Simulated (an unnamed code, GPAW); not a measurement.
# Accuracy in the optics of BiAs (model structure)

Settings are changed, step by step, from a base run on BiAs (model structure). The structure is a model built here, which may or may not match a known phase. The cell is first relaxed with the unnamed code.

Calculated with GPAW 26.7.0; DFT, PBE, plane-wave PAW (GPAW data sets), scalar-relativistic, RPA, optical limit.

## (1) Starting point

The cell holds 2 atoms: 1 Bi and 1 As. Its edges and angles: a = 4.193 Å, b = 4.193 Å, c = 26.672 Å, α = 90.0°, β = 90.0°, γ = 60.0°. All Sb replaced by Bi in a single layer of SbAs. Vacuum lies along c. The height across the vacuum is the one that the program set for its solve, not the one typed.

## (2) Relaxation

Spectra hang on bond lengths, so the cell is first brought to its minimum.

This step: DFT, PBE, plane-wave PAW, default files, scalar-relativistic, relaxation (unnamed code).

File input.yaml:

```yaml
crystal:
  lattice:
    - [4.1930637839, 0.0, 0.0]
    - [2.096531892, 3.6312997566, 0.0]
    - [0.0, 0.0, 17.39222307]
  atoms:
    - { symbol: Bi, position: [0.6666666667, 0.6666666667, 0.54128088] }
    - { symbol: As, position: [0.0, 0.0, 0.45871912] }
  periodic: [true, true, false]
kpoints:
  mp_grid: { grid: [6, 6, 1] }
scf:
  occupations: { method: fermi_dirac, width: 0.05 }
hamiltonian:
  xc: pbe
output:
  forces: true
  stress: true
relax:
  f_tol: 0.02
  max_steps: 50
  cell: {}
```

Launch:

```console
$ dft run input.yaml --threads 1 --pin off --max-ram 4096MiB --backend cpu --events-out ev --progress --plain --runs-dir out
```

Numbers of over 12 decimals in the logs are rounded to 6 here.

Output:

```text
[...]
--- Relaxed structure (6 steps of the walk, 5 accepted, 1 SCFs on fresh bases) ---
  F+E_penalty+E_count = -17252.47527113 eV   max|allowed force component| = 1.932e-3 eV/Å   (the final SCF, on the basis selected at the relaxed cell)
  cell:  # Å, volume = 370.4345 Å³
    - [4.004642, -2.7570256272632003e-11, 0]
    - [2.002321, 3.468122, 0]
    - [0, 0, 26.671865]
  atoms:
    - { symbol: Bi, position: [0.666667, 0.666667, 0.355018] }
    - { symbol: As, position: [1.599224587641545e-17, 0, 0.297063] }
[key lines of the parts left out:]
SCF converged after 7 iterations
Free energy (F): -17252.475271 eV
Fermi energy:    -4.267992 eV
P = ½ c Tr σ = 0.0050 N/m
```

It took 33 s on 1 thread of Arm Neoverse V1, shared host; peak memory 0.48 GiB.

With the open boundary the program solves in a cell lengthened to 26.7 Å along the normal; volumes below are of that cell.

Relaxation path:

| step | energy less that of the first step (eV) | largest force component (eV/Å) | volume (Å³) |
| --- | --- | --- | --- |
| 1 | 0.0000 | 0.3712 | 406.11 |
| 2 | 0.0167 | 1.2068 | 382.40 |
| 3 | -0.0473 | 0.0778 | 394.49 |
| 4 | -0.0703 | 0.1296 | 384.17 |
| 5 | -0.0834 | 0.0452 | 369.21 |
| 6 | -0.0836 | 0.0017 | 370.43 |
| 7* | -0.0827 | 0.0019 | 370.43 |

Relaxation steps marked * repeat the geometry before them on a plane-wave basis chosen anew for their cell, so energy and pressure can jump there. Relaxation step 2 was tried and not accepted.

Forces are held to the 6 operations that the run works with; a distortion that breaks them can't arise in this run.

| cell as run | before | after | change |
| --- | --- | --- | --- |
| a (Å) | 4.193 | 4.005 | -4.5 % |
| b (Å) | 4.193 | 4.005 | -4.5 % |

The atoms that moved most (Å, along periodic axes as changes of fractional coordinates times the final cell, across vacuum about the mean position):

```csv
atom,dx,dy,dz,length
Bi1,0.000,0.000,0.055,0.055
As2,0.000,0.000,-0.055,0.055
```

Final coordinates:

```xyz
2
Lattice="4.0046 0.0000 0.0000 2.0023 3.4681 0.0000 0.0000 0.0000 26.6719" Properties=species:S:1:pos:R:3
Bi    4.0046    2.3121    9.4690
As    0.0000    0.0000    7.9232
```

The relaxation ends with a largest force component of 0.0019 eV/Å.

## (3) Ground state

The self-consistent density comes first; it also tells whether there is a gap, which decides the occupations and the need for a Drude term.

This step: DFT, PBE, plane-wave PAW (GPAW data sets), scalar-relativistic, ground state (GPAW 26.7.0).

The cell differs from the one that the last finished run ended in (c 26.672 → 17.392 Å).

File gs.py:

```python
from ase import Atoms
from ase.dft.bandgap import bandgap
from gpaw import GPAW, PW, FermiDirac

atoms = Atoms(['Bi', 'As'],
              cell=[[4.004642134691, -0.000000000029, 0.000000000000],
                    [2.002321067370, 3.468121821693, 0.000000000000],
                    [0.000000000000, 0.000000000000, 17.392223070000]],
              scaled_positions=[[0.666666666667, 0.666666666667, 0.544438812700],
                                [0.000000000000, 0.000000000000, 0.455561187300]],
              pbc=[True, True, False])
atoms.calc = GPAW(mode=PW(450), xc='PBE', kpts={'size': (7, 7, 1), 'gamma': True},
                  occupations=FermiDirac(0.05), maxiter=150, txt='gs.txt')
print('energy (eV)', atoms.get_potential_energy())
print('Fermi level (eV)', atoms.calc.get_fermi_level())
print('valence electrons', atoms.calc.get_number_of_electrons())
print('gap (eV)', bandgap(atoms.calc, output=None)[0])
print('direct gap (eV)', bandgap(atoms.calc, direct=True, output=None)[0])
atoms.calc.write('gs.gpw')
```

Launch:

```console
$ OMP_NUM_THREADS=1 python gs.py
```

Output:

```text
__  _  _
 | _ |_)|_||  |
 |__||  | ||/\| - 26.7.0

Versions:
  Python: 3.12.14
  ASE:    3.29.0
  Numpy:  2.5.5
  Scipy:  1.18.1
  Libxc:  7.0.0

Input parameters:
  mode=PW(ecut=450.000000),
  kpts=MonkhorstPack(size=(7, 7, 1), gamma=True),
  maxiter=150,
  occupations=Occupations(name='fermi-dirac', width=0.05, fixmagmom=False),
  xc=XC(name='PBE')

Diagonalizing LCAO Hamiltonian
Converting LCAO to pw mode

[...]
|          3 |       -24.775 |     2.000 |
[...]
|         11 |         0.894 |     0.000 |
|         12 |         0.894 |     0.000 |

Gap: 1.095 eV
Transition (v -> c):
  (s=0, k=0, n=9, [0.00, 0.00, 0.00]) -> (s=0, k=0, n=10, [0.00, 0.00, 0.00])
No difference between direct/indirect transitions
vacuum-level: 2.495  # V

--- standard output ---
energy (eV) -9.142422
Fermi level (eV) -1.791680
valence electrons 20.0
gap (eV) 1.094532
direct gap (eV) 1.094532
[key lines of the parts left out:]
Converged in 11 steps
Free energy:      -9.142423
dipole moment: (-17.444885, -10.071809, 0.097517)  # |e|*Ang
```

This step gave:

| Property | Result |
| --- | --- |
| energy | -9.142 eV |
| Fermi energy | -1.792 eV |
| gap on the k-mesh | 1.095 eV |
| direct gap on the mesh | 1.095 eV |
| electrons | 20 |

There is a gap, 1.09 eV on this mesh (points off the mesh can give less), so no carriers' term is needed.

## (4) Bands for the response

At the fixed density, many empty bands are solved on the mesh of the response, since the spectrum sums over them.

This step: DFT, PBE, plane-wave PAW (GPAW data sets), scalar-relativistic, bands at fixed density (GPAW 26.7.0).

File nscf.py:

```python
from ase.dft.bandgap import bandgap
from gpaw import GPAW, FermiDirac

calc = GPAW('gs.gpw').fixed_density(kpts={'size': (18, 18, 1), 'gamma': True}, nbands=51, convergence={'bands': 45},
                                    occupations=FermiDirac(0.001), txt='nscf.txt')
print('gap (eV)', bandgap(calc, output=None)[0])
print('direct gap (eV)', bandgap(calc, direct=True, output=None)[0])
print('top band over the Fermi level (eV)', min(calc.get_eigenvalues(kpt=k)[44] for k in range(len(calc.get_ibz_k_points()))) - calc.get_fermi_level())
calc.write('full.gpw', mode='all')
```

Launch:

```console
$ OMP_NUM_THREADS=1 python nscf.py
```

Output:

```text
Diagonalizing LCAO Hamiltonian
Converting LCAO to pw mode
convergence criteria:
- Maximum integral of absolute [eigenst]ate change: 4e-08 eV^2 / valence electron
maximum number of iterations: 150

SCF iterations
|iter     |      energy | eigst |  dens |
|iter:   1||             | +3.57 |       |
|iter:   2||             | +2.09 |       |
|iter:   3||             | +1.02 |       |
[...]
|iter:  12||             | -6.38 |       |
|iter:  13||             | -6.95 |       |
|iter:  14||             | -7.51c|       |
SCF steps: 14
  __  _  _
 | _ |_)|_||  |
 |__||  | ||/\| - 26.7.0

Versions:
  Python: 3.12.14
  ASE:    3.29.0
  Numpy:  2.5.5
  Scipy:  1.18.1
  Libxc:  7.0.0

Input parameters:
  mode=PW(ecut=450.000000),
  convergence={'bands': 45},
  gpts=array([20, 20, 90]),
  kpts=MonkhorstPack(size=(18, 18, 1), gamma=True),
  maxiter=150,
  nbands=51,
  occupations=Occupations(name='fermi-dirac', width=0.001, fixmagmom=False),
  parallel={},
  xc=XC(name='PBE')

--- standard output ---
gap (eV) 1.094532
direct gap (eV) 1.094532
top band over the Fermi level (eV) 16.607934
```

## (5) Dielectric function, RPA

Local fields let the induced charge screen the field inside the cell, which as a rule lowers ε, most along directions where the density is uneven.

This step: DFT, PBE, plane-wave PAW (GPAW data sets), scalar-relativistic, RPA, optical limit (GPAW 26.7.0).

File df.py:

```python
from gpaw.response.df import DielectricFunction

df = DielectricFunction('full.gpw', frequencies={'type': 'nonlinear', 'domega0': 0.03, 'omega2': 8},
                        ecut=50,
                        eta=0.2,
                        nbands=45,
                        truncation='2D',
                        txt='df.txt')
for direction in ['x', 'z']:
    df.get_polarizability(xc='RPA', direction=direction, filename=f'df_{direction}.csv')
```

Launch:

```console
$ OMP_NUM_THREADS=1 python df.py
```

Output:

```text
Using integrator: PointIntegrator
NonLinearFrequencyDescriptor(from 0.000 to 41.107 eV, 439 points)
Nonperiodic BCs:  [False False  True]
Using integrator: PointIntegrator
NonLinearFrequencyDescriptor(from 0.000 to 41.107 eV, 439 points)
Nonperiodic BCs:  [False False  True]

Calculating chi0 body with:
    Ground state adapter containing:
    Number of spins: 1
    Number of kpoints: 324
    Number of irreducible kpoints: 37
    Number of completely occupied states: 10
    Number of partially occupied states: 10

    Linear response parametrization:
    q_c: [0.0, 0.0, 0.0]
[...]
Calculating chi0 optical extensions with:
    Ground state adapter containing:
    Number of spins: 1
    Number of kpoints: 324
    Number of irreducible kpoints: 37
    Number of completely occupied states: 10
    Number of partially occupied states: 10

    Linear response parametrization:
    Number of frequency points: 439
    Planewave cutoff: 50.0
    Number of bands: 45
    Number of planewaves: 189
    Broadening (eta): 0.2
Integrating chi0 head and wings.

Symmetries of q_c:
    Direct symmetries (Uq -> q): 6
    Indirect symmetries (TUq -> q): 6
In total 12 allowed symmetries.

37 groups of equivalent kpoints. 88.580247% reduction.

Integral kind: spectral function wings
```

Numbers from this step:

* static polarisability along x: 5.632 Å

Sum at mesh points, not converged in k; values under the direct gap are tails of Lorentzian lines. Absorbance of the free sheet, E ∥ x against photon energy; read off at these points:

photon energy (eV), absorbance of the free sheet, E ∥ x (%) and a bar:
```
     0.00        0.0 
     0.50        0.1 
     1.00        1.1 ###
     1.50        2.8 #######
     2.00        5.8 ##############
     2.50       10.4 #########################
     2.62       11.0 ###########################
     3.00       10.0 ########################
     3.50       12.3 ##############################
     4.00       10.3 #########################
     4.50       10.8 ##########################
     5.00        9.3 #######################
     5.50        8.1 ####################
     6.00        5.1 ############
     6.50        4.3 ###########
     7.00        3.9 ##########
     7.50        3.9 ##########
     8.00        3.9 #########
     8.50        2.9 #######
     9.00        2.7 #######
     9.50        3.1 ########
    10.00        3.0 #######
    10.50        2.5 ######
    11.00        2.3 ######
    11.50        2.1 #####
    12.00        2.1 #####
    12.50        1.8 ####
    13.00        1.8 ####
    13.50        1.6 ####
    14.00        1.7 ####
    14.50        1.6 ####
    15.00        1.8 #####
    15.50        1.8 ####
    16.00        2.2 #####
    16.13        2.6 ######
    16.50        2.1 #####
```

The absorbance of the free sheet, E ∥ x has its highest peak at 3.47 eV. 

## (6) Local-field cutoff, 100 eV

The size of the dielectric matrix is changed.

File df.py:

```python
from gpaw.response.df import DielectricFunction

df = DielectricFunction('full.gpw', frequencies={'type': 'nonlinear', 'domega0': 0.03, 'omega2': 8},
                        ecut=100,
                        eta=0.2,
                        nbands=45,
                        truncation='2D',
                        txt='df.txt')
for direction in ['z']:
    df.get_polarizability(xc='RPA', direction=direction, filename=f'df_{direction}.csv')
```

Launch:

```console
$ OMP_NUM_THREADS=1 python df.py
```

Output:

```text
Using integrator: PointIntegrator
NonLinearFrequencyDescriptor(from 0.000 to 41.107 eV, 439 points)
Nonperiodic BCs:  [False False  True]
Using integrator: PointIntegrator
NonLinearFrequencyDescriptor(from 0.000 to 41.107 eV, 439 points)
Nonperiodic BCs:  [False False  True]

Calculating chi0 body with:
    Ground state adapter containing:
    Number of spins: 1
    Number of kpoints: 324
    Number of irreducible kpoints: 37
    Number of completely occupied states: 10
    Number of partially occupied states: 10

    Linear response parametrization:
    q_c: [0.0, 0.0, 0.0]
[...]
Calculating chi0 optical extensions with:
    Ground state adapter containing:
    Number of spins: 1
    Number of kpoints: 324
    Number of irreducible kpoints: 37
    Number of completely occupied states: 10
    Number of partially occupied states: 10

    Linear response parametrization:
    Number of frequency points: 439
    Planewave cutoff: 100.0
    Number of bands: 45
    Number of planewaves: 587
    Broadening (eta): 0.2
Integrating chi0 head and wings.

Symmetries of q_c:
    Direct symmetries (Uq -> q): 6
    Indirect symmetries (TUq -> q): 6
In total 12 allowed symmetries.

37 groups of equivalent kpoints. 88.580247% reduction.

Integral kind: spectral function wings
```

The runs together. Table of Im polarisability per area by photon energy; read off at these points:

```csv
photon energy (eV),base run (Å),"local-field cutoff, 100 eV (Å)"
0.0,0,0
1.0,0.00160,0.00159
2.0,0.0111,0.0109
3.0,0.0131,0.0129
4.0,0.0254,0.0252
5.0,0.0775,0.0778
5.6,0.116,0.117
6.0,0.0859,0.0860
7.0,0.0453,0.0449
8.0,0.0940,0.0926
9.0,0.160,0.159
10.0,0.167,0.167
11.0,0.198,0.199
12.0,0.272,0.272
13.0,0.350,0.349
13.9,0.538,0.536
14.0,0.531,0.529
15.0,0.440,0.439
16.0,0.563,0.557
```

The Im polarisability per area (base run) has a distinct peak at 13.9 eV. 

## (7) Broadening, 0.02 eV

The broadening is typed; it stands in for lifetimes and for the finite mesh, and it sets peak heights.

File df.py:

```python
from gpaw.response.df import DielectricFunction

df = DielectricFunction('full.gpw', frequencies={'type': 'nonlinear', 'domega0': 0.03, 'omega2': 8},
                        ecut=50,
                        eta=0.02,
                        nbands=45,
                        truncation='2D',
                        txt='df.txt')
for direction in ['x']:
    df.get_polarizability(xc='RPA', direction=direction, filename=f'df_{direction}.csv')
```

Launch:

```console
$ OMP_NUM_THREADS=1 python df.py
```

Output:

```text
Using integrator: PointIntegrator
NonLinearFrequencyDescriptor(from 0.000 to 41.107 eV, 439 points)
Nonperiodic BCs:  [False False  True]
Using integrator: PointIntegrator
NonLinearFrequencyDescriptor(from 0.000 to 41.107 eV, 439 points)
Nonperiodic BCs:  [False False  True]

Calculating chi0 body with:
    Ground state adapter containing:
    Number of spins: 1
    Number of kpoints: 324
    Number of irreducible kpoints: 37
    Number of completely occupied states: 10
    Number of partially occupied states: 10

    Linear response parametrization:
    q_c: [0.0, 0.0, 0.0]
[...]
Calculating chi0 optical extensions with:
    Ground state adapter containing:
    Number of spins: 1
    Number of kpoints: 324
    Number of irreducible kpoints: 37
    Number of completely occupied states: 10
    Number of partially occupied states: 10

    Linear response parametrization:
    Number of frequency points: 439
    Planewave cutoff: 50.0
    Number of bands: 45
    Number of planewaves: 189
    Broadening (eta): 0.02
Integrating chi0 head and wings.

Symmetries of q_c:
    Direct symmetries (Uq -> q): 6
    Indirect symmetries (TUq -> q): 6
In total 12 allowed symmetries.

37 groups of equivalent kpoints. 88.580247% reduction.

Integral kind: spectral function wings
```

Numbers from this step:

* static polarisability along x: 5.679 Å

The absorbance of the free sheet has structure finer than the step of the table below, so its rows give means over 0.5 eV, whole bins alone (the curve runs from 0 to 16.5 eV). Peaks (eV: height): base run 3.47: 12.3; broadening, 0.02 eV 2.28: 16.6, 2.62: 18.5, 2.90: 15.0, 3.14: 16.9, 3.38: 16.4, 3.51: 19.8, 4.79: 13.6.

The runs together. The absorbance of the free sheet by photon energy; means over each step:

```csv
photon energy (eV),base run (%),"broadening, 0.02 eV (%)"
0.5,0.116,0.0130
1.0,1.03,1.19
1.5,2.51,2.19
2.0,5.92,6.06
2.5,10.3,12.8
3.0,10.3,9.79
3.5,11.7,13.0
4.0,10.4,10.1
4.5,10.6,11.2
5.0,9.40,9.37
5.5,7.70,8.07
6.0,5.08,4.22
6.5,4.35,3.88
7.0,3.95,3.46
7.5,3.97,3.83
8.0,3.81,4.00
8.5,2.99,2.52
9.0,2.79,2.46
9.5,3.12,3.23
10.0,3.03,3.03
10.5,2.49,2.22
11.0,2.27,2.13
11.5,2.08,1.88
12.0,2.07,2.08
12.5,1.82,1.63
13.0,1.79,1.74
13.5,1.67,1.52
14.0,1.67,1.58
14.5,1.65,1.48
15.0,1.84,1.88
15.5,1.78,1.66
16.0,2.23,2.43
```

The static polarisability goes from 5.63 to 5.68 Å.

[end of part 1 of 2]

[Machine, clock and banner lines and Python warnings are left out of the logs.]

[Logs are printed without paths, hosts, clocks, repeated set-up lines and the standing remarks that a program may print on its own settings, such as how far it seeks lower states.]

[Hosts, paths, dates, database ids (printed as entryN), source tags and the programs' standing remarks are cut or masked in the printed files.]
